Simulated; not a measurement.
**Charge state −1 of La_Al in AlN (F-43m)**

How does the lattice of AlN (F-43m) respond to La_Al at charge −1, and which states lie at the filling edge? The model is a cell of 54 host atoms with 1 Al taken out and 1 La put in.

Calculated with an electronic-structure code; plane-wave PAW DFT, r2SCAN; relaxation and single points of a defect supercell at fixed charge in a uniform background.

**1. Starting point**

The cell holds 54 atoms: 26 Al, 27 N and 1 La. Cell: a = 9.269 Å, b = 9.269 Å, c = 9.269 Å, α = 60.0°, β = 60.0°, γ = 60.0°. It derives from AlN (space group F-43m). Nearest the centre at fractional (0.333, 0.667, 0.667): La35 at 0.00 Å, N34 at 1.89 Å, N30 at 1.89 Å, N18 at 1.89 Å, N36 at 1.89 Å, Al23 at 3.09 Å, Al31 at 3.09 Å, Al5 at 3.09 Å. The cell carries charge −1.

As a file:

```xyz
54
Lattice="0.0000 6.5542 6.5542 6.5542 0.0000 6.5542 6.5542 6.5542 0.0000" Properties=species:S:1:pos:R:3 pbc="T T T"
Al    0.0000    0.0000    0.0000
N     1.0924    1.0924    1.0924
Al    2.1847    2.1847    0.0000
N     3.2771    3.2771    1.0924
Al    4.3695    4.3695    0.0000
N     5.4618    5.4618    1.0924
Al    2.1847    0.0000    2.1847
N     3.2771    1.0924    3.2771
Al    4.3695    2.1847    2.1847
N     5.4618    3.2771    3.2771
Al    6.5542    4.3695    2.1847
N     7.6466    5.4618    3.2771
Al    4.3695    0.0000    4.3695
N     5.4618    1.0924    5.4618
Al    6.5542    2.1847    4.3695
N     7.6466    3.2771    5.4618
Al    8.7389    4.3695    4.3695
N     9.8313    5.4618    5.4618
Al    0.0000    2.1847    2.1847
N     1.0924    3.2771    3.2771
Al    2.1847    4.3695    2.1847
N     3.2771    5.4618    3.2771
Al    4.3695    6.5542    2.1847
N     5.4618    7.6466    3.2771
Al    2.1847    2.1847    4.3695
N     3.2771    3.2771    5.4618
Al    4.3695    4.3695    4.3695
N     5.4618    5.4618    5.4618
Al    6.5542    6.5542    4.3695
N     7.6466    7.6466    5.4618
Al    4.3695    2.1847    6.5542
N     5.4618    3.2771    7.6466
Al    6.5542    4.3695    6.5542
N     7.6466    5.4618    7.6466
La    8.7389    6.5542    6.5542
N     9.8313    7.6466    7.6466
Al    0.0000    4.3695    4.3695
N     1.0924    5.4618    5.4618
Al    2.1847    6.5542    4.3695
N     3.2771    7.6466    5.4618
Al    4.3695    8.7389    4.3695
N     5.4618    9.8313    5.4618
Al    2.1847    4.3695    6.5542
N     3.2771    5.4618    7.6466
Al    4.3695    6.5542    6.5542
N     5.4618    7.6466    7.6466
Al    6.5542    8.7389    6.5542
N     7.6466    9.8313    7.6466
Al    4.3695    4.3695    8.7389
N     5.4618    5.4618    9.8313
Al    6.5542    6.5542    8.7389
N     7.6466    7.6466    9.8313
Al    8.7389    8.7389    8.7389
N     9.8313    9.8313    9.8313
```

Known beforehand: the electronic dielectric constant, 4.64, and the static one, 8.51, computed on the host (DFPT, PBEsol, on the r2SCAN cell), and a cell off the functional's own equilibrium shifts the ionic part.

The cell's shortest repeat is 9.3 Å.

The total moment is held at 1 μB.

**2. Geometry, r2SCAN**

Each atom starts 0.05 Å or so off its site in a random direction: a symmetric start keeps its symmetry, and would miss off-centre moves and Jahn–Teller distortions. Forces are taken at one point at (¼, ¼, ¼). The cell holds 1 electron more than the neutral one, with a uniform background that keeps it neutral on the whole. The electron count is odd, so at least one spin is unpaired; this run locks the moment at 1 μB.

Input file qm1_M1.relax/input.yaml:

```yaml
crystal:
  lattice:
    - [0.0, 2.18472995, 2.18472995]
    - [2.18472995, 0.0, 2.18472995]
    - [2.18472995, 2.18472995, 0.0]
  atoms:
    - { symbol: Al, position: [0.0, 0.0, 0.0] }
    - { symbol: "N", position: [0.25, 0.25, 0.25] }
  supercell: [3, 3, 3]
  defects: [{ substitution: { at: 34, symbol: La } }]
total_charge: -1
basis:
  ecutwfc: 500
  xc_grid: 2
hamiltonian:
  xc: r2scan
  pseudopotentials: { kind: paw, paw: { folder: soft_1 } }
kpoints:
  mp_grid: { grid: [1, 1, 1], shift: [0.25, 0.25, 0.25] }
magnetization:
  spin_polarized: true
  initial_magnetization: 1
  spin_locking: { lock_magnetization: hard }
scf:
  occupations: { method: fixed }
  max_iter: 100
output:
  forces: true
  charged_corrections: { epsilon: 4.64, static_epsilon: 8.51 }
relax:
  f_tol: 0.02
  max_steps: 80
  random_displacement: { amplitude: 0.05, seed: 264 }
checkpoint:
  write: "../qm1_M1.relax.run"
  compress: false
  write_wavefunctions: true
  write_every: 100000
```

On the command line:

```bash
> dft run input.yaml --threads 4 --pin off --max-ram 7536MiB --backend cpu --events-out ev --progress --plain --runs-dir out
```

Numbers of over 12 decimals in the logs are rounded to 6 here.

Output:

```text
[... repeated set-up lines and file paths are left out, and long positions are rounded to six places ...]
Warning: This run holds its total moment fixed (magnetization.spin_locking.lock_magnetization: hard) and mixes its density by anderson or broyden (scf.mixing.algorithm, typed or taken by auto). [...]
Engine: dft, x86_64-unknown-linux-gnu
Pseudopotentials: kind: paw
Pseudopotential: Al, paw, valence charge 3, recommended cutoff 500 eV (meta_gga), soft_1/Al.paw
Pseudopotential: N, paw, valence charge 5, recommended cutoff 500 eV (meta_gga), soft_1/N.paw
Pseudopotential: La, paw, valence charge 11, recommended cutoff 500 eV (meta_gga), soft_1/La.paw
Functional definition: r2SCAN
  parameter k0 = 0.174
  parameter k1 = 0.065
  parameter a1 = 4.9479
  exchange = r2scan_x(k0 = k0, k1 = k1, a1 = a1)
  correlation = r2scan_c
Crystal: 54 atoms, lattice volume = 563.102 Å³
Basis set: ecut = 500 eV, 14331 PW (Γ), exchange–correlation on 144×144×144 points (8 copies of the dense FFT grid, shifted against one another)
Bands: 167, of which v1, the nominal top of the filled ones, is band 113 counted from 1 (112 counted from 0)
Symmetry: 1 space group operations
k-points: 1
Non-local potential: Al, projectors of the file, l = 0: 2, l = 1: 2, l = 2: 1
Non-local potential: N, projectors of the file, l = 0: 2, l = 1: 2, l = 2: 1
Non-local potential: La, projectors of the file, l = 0: 3, l = 1: 2, l = 2: 2, l = 3: 3
PAW form: soft (Blöchl's): semilocal exchange-correlation on the pseudo side does not see the compensation charge
PAW frozen core: Al, regenerated for the run's functional (the file was generated under x = pbe(κ = 0.804, μ = 0.219515), c = pbe(β = 0.066725))
PAW frozen core: N, regenerated for the run's functional (the file was generated under x = pbe(κ = 0.804, μ = 0.219515), c = pbe(β = 0.066725))
PAW frozen core: La, regenerated for the run's functional (the file was generated under x = pbe(κ = 0.804, μ = 0.219515), c = pbe(β = 0.066725))
PAW one-centre angular grid: Al, 302 points (default); XC on 160 Gauss nodes
PAW one-centre angular grid: N, 302 points (default); XC on 160 Gauss nodes
PAW one-centre angular grid: La, 974 points (default); XC on 160 Gauss nodes
Initial density: superposition of atomic densities (chi_scale 0.1, normalization cell, long waves kept (reshape's long-wave potential 0.15 eV rms))
Starting moments: Σ|m| = 1 μB on 54 of 54 sites
Initial wavefunctions: pseudopotential atomic-orbital guess
Functional: x = r2scan, c = r2scan; τ floored in thin density (d = 2e-4 eV/Å³)
SCF iter   1: F=—  HF=-30801.833236 eV  |F-HF|=—  |Δ(HF+E_count)|=         —  Δρ=6.88e-2 (↑6.88e-2 ↓6.71e-2)  dr2=1.59e2  dr2_τ=3.83e0  dr2_m=3.00e-1  M=1.000 μB ∫|m|=1.012 μB  β_m=1.20  ethr=3.10e-3  ⟨swp⟩=4.0  Hψ=1089  notcnv=0  defer=96
preconditioner: auto → Resta (q_TF=auto, 2.341 Å⁻¹)  ε∞=3.7  [insulator: Δε(μ)=0.255 eV  Ē_g=13.914 eV  n_scr=112 (ndim 8)  ℏωp=23.1 eV  f_vac=0.000  ε∞_Penn≈3.7]
spin=Collinear: Resta preconditioning applied to the charge; magnetization (m = ρ↑ − ρ↓) channel mixes plain (no charge-response kernel on spin).
SCF iter   2: F=—  HF=-30771.898794 eV  |F-HF|=—  |Δ(HF+E_count)|=    2.99e1  Δρ=3.74e-2 (↑3.74e-2 ↓3.74e-2)  dr2=4.67e1  dr2_τ=2.71e-1  dr2_m=1.89e-1  M=1.000 μB ∫|m|=1.112 μB  β_m=1.20  ethr=3.10e-3  ⟨swp⟩=4.0  Hψ=608  notcnv=0  defer=101  κ⁻¹=1.0e0(r=1)
SCF iter   3: F=—  HF=-30765.153103 eV  |F-HF|=—  |Δ(HF+E_count)|=    6.75e0  Δρ=1.95e-2 (↑1.81e-2 ↓1.95e-2)  dr2=5.17e0  dr2_τ=7.06e-2  dr2_m=1.04e-1  M=1.000 μB ∫|m|=1.202 μB  β_m=1.20  ethr=3.10e-3  ⟨swp⟩=3.0  Hψ=601  notcnv=0  defer=103  κ⁻¹=8.8e-2(r=2)
SCF iter   4: F=—  HF=-30765.779771 eV  |F-HF|=—  |Δ(HF+E_count)|=   6.27e-1  Δρ=1.30e-2 (↑1.30e-2 ↓1.28e-2)  dr2=1.99e0  dr2_τ=2.71e-2  dr2_m=5.64e-3  M=1.000 μB ∫|m|=1.184 μB  β_m=1.20  ethr=2.30e-3  ⟨swp⟩=2.0  Hψ=476  notcnv=0  defer=99  κ⁻¹=8.9e-3(r=3)
SCF iter   5: F=—  HF=-30765.898370 eV  |F-HF|=—  |Δ(HF+E_count)|=   1.19e-1  Δρ=3.98e-3 (↑3.95e-3 ↓3.98e-3)  dr2=2.22e-1  dr2_τ=3.88e-3  dr2_m=1.78e-3  M=1.000 μB ∫|m|=1.157 μB  β_m=1.20  ethr=8.85e-4  ⟨swp⟩=2.0  Hψ=254  notcnv=0  defer=102  κ⁻¹=2.7e-3(r=4)
SCF iter   6: F=—  HF=-30765.932676 eV  |F-HF|=—  |Δ(HF+E_count)|=   3.43e-2  Δρ=1.25e-3 (↑1.16e-3 ↓1.25e-3)  dr2=2.69e-2  dr2_τ=3.28e-4  dr2_m=2.69e-4  M=1.000 μB ∫|m|=1.155 μB  β_m=1.20  ethr=9.89e-5  ⟨swp⟩=3.0  Hψ=512  notcnv=0  defer=105  κ⁻¹=3.1e-4(r=5)
SCF iter   7: F=—  HF=-30765.940504 eV  |F-HF|=—  |Δ(HF+E_count)|=   7.83e-3  Δρ=6.56e-4 (↑6.56e-4 ↓6.30e-4)  dr2=5.70e-3  dr2_τ=8.27e-5  dr2_m=5.31e-5  M=1.000 μB ∫|m|=1.156 μB  β_m=1.20  ethr=1.20e-5  ⟨swp⟩=3.0  Hψ=441  notcnv=0  defer=105  κ⁻¹=5.0e-5(r=6)
SCF iter   8: F=—  HF=-30765.942085 eV  |F-HF|=—  |Δ(HF+E_count)|=   1.58e-3  Δρ=3.65e-4 (↑3.64e-4 ↓3.65e-4)  dr2=1.87e-3  dr2_τ=2.42e-5  dr2_m=7.78e-6  M=1.000 μB ∫|m|=1.154 μB  β_m=1.20  ethr=2.54e-6  ⟨swp⟩=2.5  Hψ=562  notcnv=0  defer=105  κ⁻¹=8.3e-6(r=7)
SCF iter   9: F=—  HF=-30765.942910 eV  |F-HF|=—  |Δ(HF+E_count)|=   8.25e-4  Δρ=8.66e-5 (↑8.66e-5 ↓8.58e-5)  dr2=1.24e-4  dr2_τ=1.41e-6  dr2_m=2.75e-6  M=1.000 μB ∫|m|=1.153 μB  β_m=1.20  ethr=8.33e-7  ⟨swp⟩=2.0  Hψ=467  notcnv=0  defer=105  κ⁻¹=9.8e-7(r=8)
SCF iter  10: F=—  HF=-30765.942957 eV  |F-HF|=—  |Δ(HF+E_count)|=   4.70e-5  Δρ=5.05e-5 (↑5.04e-5 ↓5.05e-5)  dr2=4.57e-5  dr2_τ=4.84e-7  dr2_m=1.26e-7  M=1.000 μB ∫|m|=1.153 μB  β_m=1.20  ethr=5.53e-8  ⟨swp⟩=2.0  Hψ=459  notcnv=0  defer=105  κ⁻¹=4.9e-7(r=8)
SCF iter  11: F=—  HF=-30765.942966 eV  |F-HF|=—  |Δ(HF+E_count)|=   8.71e-6  Δρ=2.10e-5 (↑2.02e-5 ↓2.10e-5)  dr2=6.35e-6  dr2_τ=1.05e-7  dr2_m=1.00e-7  M=1.000 μB ∫|m|=1.153 μB  β_m=1.20  ethr=4.44e-9  ⟨swp⟩=3.0  Hψ=1145  notcnv=0  κ⁻¹=1.6e-6(r=8)
SCF iter  12: F=-30765.942969 eV  HF=-30765.942968 eV  |F-HF|=4.07e-7  |Δ(HF+E_count)|=   2.40e-6  Δρ=9.70e-6 (↑9.29e-6 ↓9.70e-6)  dr2=1.18e-6  dr2_τ=2.38e-8  dr2_m=1.19e-8  M=1.000 μB ∫|m|=1.153 μB  ethr=2.82e-9  ⟨swp⟩=3.5  Hψ=793  notcnv=0
SCF 1 converged in 12 iterations: F = -30765.942969 eV  dr2 = 1.18e-6
  greatest PAW one-centre occupation: 0.962 electrons in one spin orbital (limit 2), on the La atom at site 34 (counted from 0), in its partial waves of l = 0
relax step   1: F+E_penalty+E_count = -30765.94296863 eV  Δ(F+E_penalty+E_count) = +0.000e0 eV  max|allowed force component| = 7.633e0 eV/Å  Δτ_max = 0.0000 Å  (12 SCF iters, dr2 threshold 1.00e-5 eV, accepted)
[... the SCF cycles and remarks between the steps are left out from here to the last step ...]
[...]
SCF iter   2: F=—  HF=-30774.248556 eV  |F-HF|=—  |Δ(HF+E_count)|=   4.24e-5  Δρ=8.12e-5 (↑8.12e-5 ↓7.95e-5)  dr2=1.40e-4  dr2_τ=6.03e-7  dr2_m=2.24e-7  M=1.000 μB ∫|m|=1.108 μB  β_m=1.20  ethr=1.37e-7  ⟨swp⟩=2.0  Hψ=575  notcnv=0  defer=101  κ⁻¹=1.0e0(r=1)
SCF iter   3: F=—  HF=-30774.248541 eV  |F-HF|=—  |Δ(HF+E_count)|=   1.49e-5  Δρ=4.57e-5 (↑4.54e-5 ↓4.57e-5)  dr2=4.05e-5  dr2_τ=2.02e-7  dr2_m=1.97e-8  M=1.000 μB ∫|m|=1.107 μB  β_m=1.20  ethr=6.20e-8  ⟨swp⟩=2.5  Hψ=425  notcnv=0  defer=101  κ⁻¹=1.2e-1(r=2)
SCF iter   4: F=—  HF=-30774.248287 eV  |F-HF|=—  |Δ(HF+E_count)|=   2.54e-4  Δρ=1.96e-5 (↑1.84e-5 ↓1.96e-5)  dr2=6.69e-6  dr2_τ=4.69e-8  dr2_m=3.50e-8  M=1.000 μB ∫|m|=1.107 μB  β_m=1.20  ethr=1.80e-8  ⟨swp⟩=2.0  Hψ=398  notcnv=0  defer=101  κ⁻¹=8.2e-3(r=3)
SCF iter   5: F=—  HF=-30774.248287 eV  |F-HF|=—  |Δ(HF+E_count)|=   2.10e-7  Δρ=6.02e-6 (↑5.84e-6 ↓6.02e-6)  dr2=7.40e-7  dr2_τ=5.19e-9  dr2_m=4.78e-9  M=1.000 μB ∫|m|=1.107 μB  β_m=1.20  ethr=2.97e-9  ⟨swp⟩=2.0  Hψ=452  notcnv=0  defer=101  κ⁻¹=6.0e-4(r=4)
SCF iter   6: F=—  HF=-30774.248287 eV  |F-HF|=—  |Δ(HF+E_count)|=   8.28e-8  Δρ=2.99e-6 (↑2.99e-6 ↓2.88e-6)  dr2=1.75e-7  dr2_τ=1.29e-9  dr2_m=1.90e-9  M=1.000 μB ∫|m|=1.107 μB  β_m=1.20  ethr=3.29e-10  ⟨swp⟩=3.0  Hψ=458  notcnv=0  defer=101  κ⁻¹=2.7e-4(r=5)
SCF iter   7: F=—  HF=-30774.248287 eV  |F-HF|=—  |Δ(HF+E_count)|=   3.70e-8  Δρ=1.29e-6 (↑1.29e-6 ↓1.25e-6)  dr2=2.81e-8  dr2_τ=2.94e-10  dr2_m=2.58e-10  M=1.000 μB ∫|m|=1.107 μB  β_m=1.20  ethr=4.44e-11  ⟨swp⟩=3.5  Hψ=793  notcnv=0  κ⁻¹=7.4e-5(r=6)
SCF iter   8: F=-30774.248287 eV  HF=-30774.248287 eV  |F-HF|=1.39e-9  |Δ(HF+E_count)|=   7.93e-9  Δρ=5.75e-7 (↑5.75e-7 ↓5.52e-7)  dr2=4.43e-9  dr2_τ=4.29e-11  dr2_m=5.49e-11  M=1.000 μB ∫|m|=1.107 μB  ethr=1.25e-11  ⟨swp⟩=3.0  Hψ=734  notcnv=0
SCF 17 converged in 8 iterations: F = -30774.248287 eV  dr2 = 4.43e-9
relax step  17: F+E_penalty+E_count = -30774.24828696 eV  Δ(F+E_penalty+E_count) = -1.719e-5 eV  max|allowed force component| = 1.213e-2 eV/Å  Δτ_max = 0.0029 Å  (8 SCF iters, accepted)
NSCF: frozen V_eff on 1 k-points
the band table was solved once a step of the walk had ended and its energy, with any forces and stress, was formed, with the checks that follow a solve (1937 applications of the Hamiltonian). They found nothing against the state; [...]
iter 1 solved again at ethr=1.97e-12 eV; its pass at ethr=3.10e-3 eV (dr2=4.43e-9 eV) is discarded
SCF iter   1: F=—  HF=-30774.248287 eV  |F-HF|=—  |Δ(HF+E_count)|=         —  Δρ=5.74e-7 (↑5.74e-7 ↓5.52e-7)  dr2=4.42e-9  dr2_τ=4.29e-11  dr2_m=5.47e-11  M=1.000 μB ∫|m|=1.107 μB  β_m=1.20  ethr=1.97e-12  ⟨swp⟩=2.0  Hψ=1150  notcnv=0
SCF iter   2: F=-30774.248287 eV  HF=-30774.248287 eV  |F-HF|=8.88e-10  |Δ(HF+E_count)|=  9.09e-10  Δρ=4.18e-7 (↑4.18e-7 ↓4.16e-7)  dr2=2.54e-9  dr2_τ=2.31e-11  dr2_m=1.66e-12  M=1.000 μB ∫|m|=1.107 μB  ethr=1.96e-12  ⟨swp⟩=2.0  Hψ=567  notcnv=0
SCF 18 converged in 2 iterations: F = -30774.248287 eV  dr2 = 2.54e-9
NSCF: frozen V_eff on 1 k-points
the band table was solved once a step of the walk had ended and its energy, with any forces and stress, was formed, with the checks that follow a solve (1272 applications of the Hamiltonian). They found nothing against the state; [...]
SCF converged after 2 iterations
Stability not checked: this state was not tested for a lower state beside it, because the mixer in use, unlike msr1, does not test its closes by its own steps (another_mixer; see scf.mixing.algorithm and scf.lower_state_search)
Magnetization: 1.0000 μB (113.0000 up, 112.0000 down)
Absolute magnetization: 1.1093 μB (∫|ρ↑−ρ↓|, with the PAW one-centre terms)
Spin contamination: 0.0046 ħ² per cell (⟨S²⟩ above its minimum at these occupations)
Per-site moments (μB) at R_I (Å): [(0.00033828, 0.779083), (0.00637422, 0.782509), (0.000561491, 0.779867), [... 51 left out ...]
Free energy (F): -30774.248287 eV
Harris-Foulkes:  -30774.248287 eV  (|F-HF|=8.88e-10)
Internal energy: -30774.248287 eV  (E = F + TS)
E sigma→0 (E₀):  -30774.248287 eV
Fermi energy:    11.297028 (↑ 11.297028, ↓ 8.210998) eV
--- Per-component energies (eV) ---
  E_band       = 372.807350
  E_kinetic    = 4479.789052
  E_local      = -5937.500609  (includes V_loc(G=0)·N_el)
  E_nonlocal   = 1260.725220
  E_hartree    = 2234.023016
  E_xc         = -2719.659239
  E_vxc        = -3336.493277  (∫ρ·V_xc dr)
  E_paw        = -21304.096792  (= ΣΔE_a)
  E_vpaw       = -739.396681  (= ΣTr[D̂ρ^β])
  E_aug_tail   = -0.000124  (compensation charges beyond the density's cutoff)
  E_vtau       = 177.637654  (kinetic-family band-sum trace: ∫τ·v_τ [+ j·A + Jᵃ·Aᵃ] dr)
  E_ewald      = -8785.235973
  E_core_change = -2.292837  (= ΣΔE_core)
  E_smearing   = -0.000000  (= −TS)
  E_closure    = 0.000000  (closes the sum)
  E_deformation_potential = -17.983787  (in the stress; not in F)
  Σ components = -30774.248287   (vs F -30774.248287, Δ=0.00e0)
--- Forces (eV/Å), atoms counted from 1 ---
  atom   1  Al     0.00021478     0.00147080    -0.00169574
  atom   2  N      0.00598517     0.00081928     0.00221172
  [... 2 atoms left out ...]
  atom   5  Al    -0.00399720    -0.00322639     0.00873407
  [... 7 atoms left out ...]
  atom  13  Al     0.00283202     0.01090653    -0.00675259
  [... 4 atoms left out ...]
  atom  18  N     -0.00934738    -0.00467899     0.00227897
  [... 4 atoms left out ...]
  atom  23  Al    -0.00493077    -0.01100855    -0.00244369
  [... 6 atoms left out ...]
  atom  30  N     -0.00917885    -0.00390181     0.00303450
  atom  31  Al    -0.00212155    -0.00037234    -0.00824924
  [... 2 atoms left out ...]
  atom  34  N     -0.00863224     0.00369979    -0.00125997
  atom  35  La    -0.01157880     0.00089581     0.00683254
  atom  36  N     -0.00844533     0.00017035    -0.00090771
  [... 16 atoms left out ...]
  atom  53  Al    -0.00362814    -0.00150357    -0.00217340
  [... 1 atom left out ...]
  max |Σ_I F_I| component: 1.86e-2 eV/Å
--- Charged-cell corrections in eV (Makov–Payne, q = -1.000 e, ε = 8.510) ---
  F (periodic)     = -30774.248287  (uncorrected; the corrections below are reported, never added to it)
  E_corr1          = +0.295917  (monopole, q²α_M/2εL)
  F Makov-Payne    = -30773.952370  (F + E_corr1; no measured alignment; for a localised charge, not one spread in a band: unchecked)
  no potential alignment in this run, which stands beside a crystal: run the host's input off dft write-host-input, and read the two finished runs by dft place-levels (neither reads a slab, a wire or a sheet, whose cell leaves a vacuum)
--- Band table (eV) ---
  k-point 0 ↑: bands = ["-22.1218", "-8.4888", "-8.1836", "-8.1178", [... 159 left out ...] "18.1876", "18.2590", "18.2973", "18.3153"]
  k-point 0 ↓: bands = ["-22.0402", "-8.4710", "-8.1405", "-8.0690", [... 159 left out ...] "18.2015", "18.3182", "18.3517", "18.3772"]
--- Relaxed structure (17 steps of the walk, 15 accepted, 0 SCFs on fresh bases) ---
  F+E_penalty+E_count = -30774.24828696 eV   max|allowed force component| = 1.213e-2 eV/Å
  atoms:
    - { symbol: Al, position: [0.000842, -0.001016, -0.000863] }
    - { symbol: N, position: [0.084705, 0.082695, 0.082885] }
    [... 2 atoms left out ...]
    - { symbol: Al, position: [-0.011636, 0.007035, 0.668805] }
    [... 7 atoms left out ...]
    - { symbol: Al, position: [-0.011602, 0.668615, 0.007174] }
    [... 4 atoms left out ...]
    - { symbol: N, position: [0.026972, 0.768682, 0.768871] }
    [... 4 atoms left out ...]
    - { symbol: Al, position: [0.335945, 0.002699, 0.667315] }
    [... 6 atoms left out ...]
    - { symbol: N, position: [0.429694, 0.373071, 0.766095] }
    - { symbol: Al, position: [0.335937, 0.667134, 0.002873] }
    [... 2 atoms left out ...]
    - { symbol: N, position: [0.429678, 0.765913, 0.373281] }
    - { symbol: La, position: [0.324874, 0.667496, 0.667723] }
    - { symbol: N, position: [0.428411, 0.764152, 0.764318] }
    [... 16 atoms left out ...]
    - { symbol: Al, position: [0.667748, 0.662690, 0.662854] }
    [... 1 atom left out ...]
```

Wall time 2.7 min (4 threads of Intel Xeon Platinum 8559C (Emerald Rapids), shared host); peak memory 2 GiB; 10 min of CPU time.

The steps of the relaxation:

```tsv
step	energy less that of the first step (eV)	largest force component (eV/Å)
1	0.0000	7.6331
2	-6.6128	2.7524
3	-8.1907	0.3854
4	-8.2446	0.0602
5	-8.2466	0.0529
6	-8.2486	0.0311
7	-8.2495	0.0290
8	-8.2499	0.0292
9	-8.2511	0.0979
10	-8.2555	0.1880
11	-8.2693	0.2846
12	-8.2884	0.2213
13	-8.2623	0.5067
14	-8.3023	0.0719
15	-8.2866	0.2134
16	-8.3053	0.0145
17	-8.3053	0.0121
```

Relaxation steps 13, 15 were tried and not accepted.

The atoms that moved most (Å, from the sites as typed, ahead of the random displacement, the mean shift of all atoms taken out):

```tsv
atom	dx	dy	dz	length
N18	0.251	-0.248	-0.248	0.431
N30	-0.175	0.189	-0.201	0.327
N34	-0.175	-0.201	0.188	0.327
N36	0.192	0.169	0.169	0.306
Al17	0.034	-0.070	-0.070	0.105
Al5	0.065	-0.065	-0.031	0.097
Al13	0.065	-0.031	-0.064	0.097
La35	0.017	-0.051	-0.051	0.074
```

The largest force component ends at 0.0121 eV/Å, within the tolerance of 0.02 eV/Å. The energy fell by 8.31 eV, counted from the randomly displaced start.

Neighbours of La35 at the end:

```tsv
atom	distance (Å)
N30	2.229
N34	2.229
N36	2.246
N18	2.255
Al17	3.117
Al47	3.120
Al51	3.121
Al29	3.124
Al33	3.124
Al13	3.133
Al5	3.133
Al53	3.134
Al25	3.145
Al21	3.145
Al31	3.157
Al23	3.158
```

[end of part 1 of 2]

[Logs are printed without paths, hosts, clocks, repeated set-up lines and the standing remarks that a program may print on its own settings, such as how far it seeks lower states.]

[Hosts, paths, dates, database ids (printed as entryN), source tags and the programs' standing remarks are cut or masked in the printed files.]

[A defect's name tells the site on which it was built; relaxed atoms can leave that site.]

[For some hosts the program warned that the k-mesh of the response run may be too coarse for force constants and the static dielectric constant; such warnings are not shown here.]
